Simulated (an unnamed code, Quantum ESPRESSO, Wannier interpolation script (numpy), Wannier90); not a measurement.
# MnSi: Hall response at cheaper and tighter settings, part 2 of 2

Aim: repeat the whole chain for MnSi with tighter settings, and see what each step buys.

unnamed code; PBE, plane waves, spinors with spin–orbit coupling; Wannier interpolation.

So far. Step 5 (The state with spin–orbit coupling, the unnamed code): Against the run before, the free energy moves by -254 meV an atom.

The database entry behind the starting cell differs from later determinations by our own check (0.1 to 0.3 % short, probably kX units), so it need not match the best structure at ambient conditions.

## (6) Overlaps and projections

Level of this step: PBE plane-wave DFT on spinors with spin-orbit coupling, norm-conserving fully relativistic potentials; Wannier functions (unnamed code).

The Wannier step is made anew for this run.

Trial orbitals: Mn 4s, Mn 4p, Mn 3d, Si 3s and Si 3p (104 spinor functions). The windows are counted from the Fermi energy of the run before: outer to 48.0 eV above it, frozen to 3.0 eV.

Contents of input.yaml:

```yaml
crystal:
  lattice:
    - [4.548, 0.0, 0.0]
    - [0.0, 4.548, 0.0]
    - [0.0, 0.0, 4.548]
  atoms:
    - { symbol: Mn, position: [0.138, 0.138, 0.138], spin: 3.5, spin_axis: [0.0, 0.0, 1.0] }
    - { symbol: Mn, position: [0.362, 0.862, 0.638], spin: 3.5, spin_axis: [0.0, 0.0, 1.0] }
    - { symbol: Mn, position: [0.638, 0.362, 0.862], spin: 3.5, spin_axis: [0.0, 0.0, 1.0] }
    - { symbol: Mn, position: [0.862, 0.638, 0.362], spin: 3.5, spin_axis: [0.0, 0.0, 1.0] }
    - { symbol: Si, position: [0.846, 0.846, 0.846] }
    - { symbol: Si, position: [0.654, 0.154, 0.346] }
    - { symbol: Si, position: [0.346, 0.654, 0.154] }
    - { symbol: Si, position: [0.154, 0.346, 0.654] }
kpoints:
  mp_grid: { grid: [5, 5, 5] }
scf:
  occupations: { method: fermi_dirac, width: 0.05 }
  n_extra_bands: 62
  max_iter: 120
  lower_state_search: "off"
hamiltonian:
  xc: pbe
  pseudopotentials: { kind: nc_fr }
magnetization:
  noncollinear: true
  spin_orbit: true
basis:
  ecutwfc: 1040.0
checkpoint:
  read: ck
  post_process_only: true
output:
  wannier:
    kmesh: [3, 3, 3]
    projections:
      - { species: Mn, l: s, shell: 4 }
      - { species: Mn, l: p, shell: 4 }
      - { species: Mn, l: d, shell: 3 }
      - { species: Si, l: s, shell: 3 }
      - { species: Si, l: p, shell: 3 }
    seedname: w
    disentanglement:
      window: [2.79, 63.76]
      frozen_window: [2.79, 18.76]
      conv_tol: 1.0e-07
      mix: 1.0
    minimise: true
    stability_check: false
    conv_tol: 1.0e-05
    max_iter: 1500
    write_tb: true
    ahc: { kmesh: [12, 12, 12], sigma_tolerance_s_per_cm: 10.0 }
```

The run is started by

```bash
$ dft run input.yaml --threads 8 --pin off --max-ram 24576MiB --backend cpu --events-out ev --progress --plain --runs-dir out
```

Numbers of over 12 decimals in the logs are rounded to 6 here.

The program printed:

```text
[...]
Mn: the file doesn't list 4p, so it is added from the neutral free atom
[...]
Crystal: 8 atoms, lattice volume = 94.072 Å³
Basis set: ecut = 1040 eV, 7123 PW (Γ)
Bands: 138, of which v1, the nominal top of the filled ones, is band 76 counted from 1 (75 counted from 0)
Symmetry: 2 space group operations + 2 with time reversal
[...]
k-points: 45 of 125 (time reversal used)
[...]
k-point 0: bands = [... 72 lower, 15.3379, 15.3762, 15.3783, 16.4147, 16.4232, 16.4301, 16.4361, 16.4529, ... 58 higher]
  k-point 1: bands = [... 72 lower, 15.2955, 15.3787, 15.6632, 16.0475, 16.1330, 16.3144, 16.3317, 16.6182, ... 58 higher]
  k-point 2: bands = [... 72 lower, 15.1337, 15.4707, 15.5521, 15.6570, 15.9468, 16.0673, 16.3123, 16.4900, ... 58 higher]
  k-point 44: bands = [... 72 lower, 15.1867, 15.2953, 15.4554, 15.6637, 15.6863, 15.8662, 16.1154, 16.2512, ... 58 higher]
[...]
[key lines of the parts left out:]
Magnetization: |M| = 3.9841 μB,  M = (+0.0000, -0.0000, +3.9841) μB
Free energy (F): -12317.445604 eV
Fermi energy:    15.762353 eV
```

Wall time 16 min (8 threads of Arm Neoverse V1, shared host); peak memory 11 GiB; 2.1 h of CPU time.

This step gave:

```yaml
gauge_invariant_spread: 64.33 Å²
total_spread: 68.52 Å²
line_searches_of_the_spread: 1172
subspace_iterations: 817
```

## (7) Interpolation on dense meshes

The script again builds its own model from the overlaps and sums it.

Contents of berry.in:

```
seed = w
model = projections
fermi_energy = 15.76235
temperature = 300
threads = 8
electrons = 44
moments = 0.001 0.001 0.997  -0.001 -0.001 0.997  -0.001 0.001 0.997  0.001 -0.001 0.997  -0.000 0.000 -0.013  0.000 -0.000 -0.013  0.000 0.000 -0.013  -0.000 -0.000 -0.013
meshes = 15 15 15  30 30 30  45 45 45
reduce_mesh = true
outer_window = 2.79 63.69
frozen_window = 2.79 18.76
subspace_iterations = 15
spread_steps = 150
start = atomic
broadening = 0.05
plane = -0.5 -0.5 -0.0  1 0 0  0 1 0
plane_points = 61
node_window = 0.2
node_mesh = 10
tight_binding_limit = true
bands_file = bands.tsv
path = 0 0 0  0 0.5 0  0.5 0.5 0  0 0 0  0.5 0.5 0.5  0 0.5 0
check_window = 1.5
```

The run is started by

```bash
$ python berry.py berry.in
```

The program printed:

```text
Wannier interpolation of Berry-phase quantities

 bands 290, functions 104, k-points 27 (3 3 3), neighbours 6
 states in the outer window: 251 to 257; frozen: 57 to 59
 subspace: Omega_I = 68.8014 A^2 after 15 iterations; least singular value of the projections 1.12e-01; spread descent 150 steps; share on the trial orbitals 0.9824
 total spread 87.4615 A^2
   n      centre (A)                     spread (A^2)
   1    0.1687    0.3735    0.6353     0.8520
   2    0.1457    0.5463    0.5676     0.8296
   3    2.1053    4.1745    2.9093     0.8520
   4    2.1283    4.0017    2.8416     0.8296
   5    2.4427    1.9005    3.9127     0.8520
   6    2.4197    1.7277    3.9804     0.8296
[...]
sums are averaged over 4 operations of the point group (2 with time reversal)
 Fermi level of the model for 44 electrons at 300 K: 15.7865 eV (+24 meV from the typed one)

 bands on the path within 1.5 eV of the Fermi level: miss against the run's own, r.m.s. 18.0 meV, largest 115 meV (2952 levels)
 model ready after 142 s

 anomalous Hall conductivity at the Fermi level (S/cm)
   mesh            T = 0: yz          zx          xy    |  T: yz          zx          xy       seconds   points summed
   15   15   15          0.0         0.0      -310.0  |         0.0         0.0      -185.6      19.7      3375
   30   30   30          0.0         0.0      -266.3  |         0.0         0.0      -184.3      55.0      9720
   45   45   45          0.0         0.0      -162.3  |         0.0         0.0      -188.7     146.6     25920
 mesh 15 15 15: spin Hall z:xy x:yz y:zx     -90.4       6.8       0.9; orbital    2502.4    2478.7    2517.0; Nernst   0.000   0.000  -0.919
 mesh 30 30 30: spin Hall z:xy x:yz y:zx     -84.4       6.0      -0.2; orbital    2528.0    2488.5    2502.5; Nernst   0.000   0.000  -0.707
 mesh 45 45 45: spin Hall z:xy x:yz y:zx     -87.2       6.0      -0.1; orbital    2522.7    2490.9    2505.6; Nernst   0.000   0.000  -0.701
 without the off-diagonal position elements, mesh 30 30 30, at T:         0.0         0.0      -185.1
 largest part removed by the averaging on the shifted mesh 15 15 15 (noise of model and mesh): ahc 39, shc 6, ohc 77

 at the Fermi level, T = 300 K: states below 44.000, density of states 3.838 /eV a cell
 anomalous Nernst conductivity yz zx xy (A/(m K)):     0.000     0.000    -0.701
 plasma energies xx yy zz (eV):    2.246    2.242    2.231
 spin moment of the model (muB):    0.000    0.000    4.016
 orbital moment about the atoms (muB):   0.0000   0.0000   0.1182
 spin Hall conductivity ((hbar/e) S/cm); rows current, columns field
   x         0.0        0.0        0.0
             0.0        0.0        6.0
             0.0       11.1        0.0
   y         0.0        0.0       12.6
             0.0        0.0        0.0
            -0.1        0.0        0.0
   z         0.0      -87.2        0.0
            87.5        0.0        0.0
             0.0        0.0        0.0
 orbital (atom-centred) Hall conductivity ((hbar/e) S/cm); rows current, columns field
   x         0.0        0.0        0.0
             0.0        0.0     2490.9
             0.0    -2600.2        0.0
   y         0.0        0.0    -2621.1
             0.0        0.0        0.0
          2505.6        0.0        0.0
   z         0.0     2522.7        0.0
         -2599.1        0.0        0.0
             0.0        0.0        0.0
 Berry curvature dipole D_ab:   0.0229   0.0000   0.0000   0.0000  -0.0050   0.0000   0.0000   0.0000  -0.0077

[...]
curvature map on 61 x 61 points: largest |Omega| x y z (A^2)      187.6       55.9      140.6

 touching points of neighbouring bands within 0.2 eV: 40 found (69 s; the search isn't exhaustive)
    k (fractional)              lower band  E-EF (eV)  Chern number
  -0.2841  -0.1718  -0.2939       45       0.164 line or unresolved
  -0.4856   0.4150   0.2359       45      -0.031 line or unresolved
   0.2753  -0.2636  -0.2744       45       0.177 line or unresolved
   0.1297   0.2231   0.1883       44       0.185 line or unresolved
  -0.0908   0.2219   0.1963       44       0.189 line or unresolved
  -0.2364  -0.3840   0.2003       45       0.193 line or unresolved
  -0.2527  -0.4610  -0.4933       43      -0.149 line or unresolved
   0.3246  -0.4991  -0.4726       43      -0.025 line or unresolved
  -0.2845   0.1755  -0.2927       45       0.161 line or unresolved
  -0.3001  -0.4937  -0.0786       45       0.080 line or unresolved
   0.0126  -0.4951  -0.3749       45      -0.102 line or unresolved
  -0.4940  -0.2664   0.2024       45       0.157 line or unresolved
   0.0256  -0.2696  -0.4952       45       0.154 line or unresolved
   0.2091  -0.4925   0.4182       45      -0.073 line or unresolved
  -0.3343   0.0001  -0.2657       45       0.162 line or unresolved
   0.2234  -0.3937   0.2050       45       0.194 line or unresolved
   0.2744   0.2686  -0.2761       45       0.175 line or unresolved
  -0.4728   0.3675  -0.4995       41      -0.174 line or unresolved
   0.0548   0.3821   0.4836       45      -0.090 line or unresolved
   0.4944   0.2726  -0.1588       45       0.155 line or unresolved
   0.4177   0.4125   0.4006       42      -0.082       +1
  -0.3674   0.2418  -0.3608       44      -0.053       -1
   0.2446  -0.3628   0.3707       44      -0.052       -1
   0.2858   0.1717  -0.2945       45       0.163 line or unresolved
   0.2269  -0.0006  -0.2479       44       0.155 line or unresolved
  -0.2202   0.3761   0.3802       44      -0.081       -1
  -0.3563  -0.3643   0.2508       44      -0.049       -1
   0.3263  -0.0004  -0.2660       45       0.160 line or unresolved
   0.2398  -0.3618  -0.3744       44      -0.058       -1
  -0.2380   0.3801   0.1996       45       0.192 line or unresolved
   0.3740   0.2278  -0.3651       44      -0.066       -1
  -0.3613  -0.2419  -0.3577       44      -0.042       -1
  -0.3541   0.3646   0.2521       44      -0.043       -1
   0.3259   0.3235   0.3227       44       0.017       +1
  -0.3626   0.3713  -0.2348       44      -0.062       -1
  -0.2328  -0.3739   0.3810       44      -0.075       -1
   0.2418   0.3647   0.3689       44      -0.055       -1
  -0.4685  -0.4675  -0.3968       44       0.117       +1
  -0.0859  -0.0197   0.4977       45       0.178 line or unresolved
  -0.3574  -0.3697  -0.2389       44      -0.051       -1

 done after 525 s
```

Run time: 8.8 min. Hardware: 8 threads; peak memory 1.4 GiB.

Counting electrons on the dense mesh moves the Fermi energy by +24 meV from the typed one; the mesh and smearing of the self-consistent run and the miss of the model all enter. All sums of the script use the moved value.

The model follows the run's bands within 1.5 eV of the Fermi energy to 18 meV r.m.s. and 115 meV at worst, inside the 50 and 400 meV that were set as limits.

On the meshes from coarse to fine the Hall conductivity along the spin axis at 300 K reads -186, -184 and -189 S/cm. The last step changes it by about 2 %, so at the Fermi energy the sum has settled for this model.

On the meshes from coarse to fine the spin Hall component z:xy at 300 K reads -90, -84 and -87 (hbar/e) S/cm. The last step changes it by about 3 %.

## (8) Trends

| run | Hall conductivity along the spin axis (S/cm) | spin Hall conductivity ((hbar/e) S/cm) | miss along the path near the Fermi energy, r.m.s. (eV) | core-minutes |
| --- | --- | --- | --- | --- |
| 910 eV, SCF 4×4×4, Wannier 3×3×3 | -179 | -86 | 0.0181 | – |
| 1040 eV, SCF 5×5×5, Wannier 3×3×3 | -189 | -87 | 0.0180 | 245 |

The runs together. Table of anomalous Hall conductivity by shift of the Fermi energy, zero at the neutral filling:

| shift of the Fermi energy (eV) | 910 eV, SCF 4×4×4, Wannier 3×3×3 (S/cm) | 1040 eV, SCF 5×5×5, Wannier 3×3×3 (S/cm) |
| --- | --- | --- |
| -1.50 | -196 | 14.9 |
| -1.35 | 234 | 236 |
| -1.20 | 287 | 277 |
| -1.05 | 55.4 | 160 |
| -0.95 | -191 | -119 |
| -0.80 | -144 | -152 |
| -0.65 | -106 | -216 |
| -0.50 | -419 | -439 |
| -0.35 | -248 | -200 |
| -0.20 | -207 | -192 |
| -0.05 | -196 | -234 |
| 0.00 | -179 | -189 |
| 0.05 | -175 | -141 |
| 0.20 | -5.1 | 56 |
| 0.35 | 40.3 | 18.7 |
| 0.50 | 38.6 | 66.1 |
| 0.65 | -30.4 | 19.9 |
| 0.80 | 20 | 15.8 |
| 0.95 | 10.4 | 34 |
| 1.05 | 12.2 | 34 |
| 1.20 | -103 | -68.8 |
| 1.35 | -130 | -50.2 |
| 1.50 | -25 | -14.2 |

## (9) What came out

* Hall conductivity along the spin axis, 910 eV, SCF 4×4×4, Wannier 3×3×3: -179 S/cm
* Hall conductivity along the spin axis, 1040 eV, SCF 5×5×5, Wannier 3×3×3: -189 S/cm

From the first to the last of the runs compared the Hall conductivity along the spin axis goes from -179 to -189 S/cm; the last two runs differ by about 10, less than the last mesh step of their own sums (16), so at the Fermi energy no effect of these settings is shown. The key l_leaves_out is set in some of the runs alone, so the orbital Hall values in their logs rest on different operators. The spin Hall value goes -86 → -87. Even the last cutoff lies under the one recommended for the potentials. The net moment goes 4.15 → 3.98 μB, and the miss along the path 18 → 18 meV. Only the intrinsic part is computed; wherever there are carriers, scattering adds side-jump and skew parts of either sign. The moments ended far under the typed ones, so the state and its Hall response may hang strongly on the settings.

[Logs and program files are shortened in this print: banners, set-up blocks, solver, clock and traceback lines can be left out without a mark of their own.]

[Logs are printed without paths, hosts, clocks, repeated set-up lines and the standing remarks that a program may print on its own settings, such as how far it seeks lower states.]

[Hosts, paths, dates, database ids (printed as entryN), source tags and the programs' standing remarks are cut or masked in the printed files.]

[Where a cell is said to come from a database of computed structures, the database is the Materials Project.]

[Lattice constants of own cells that a recipe calls measured were typed without a cited source.]

[This study's Quantum ESPRESSO runs used version 7.5.]
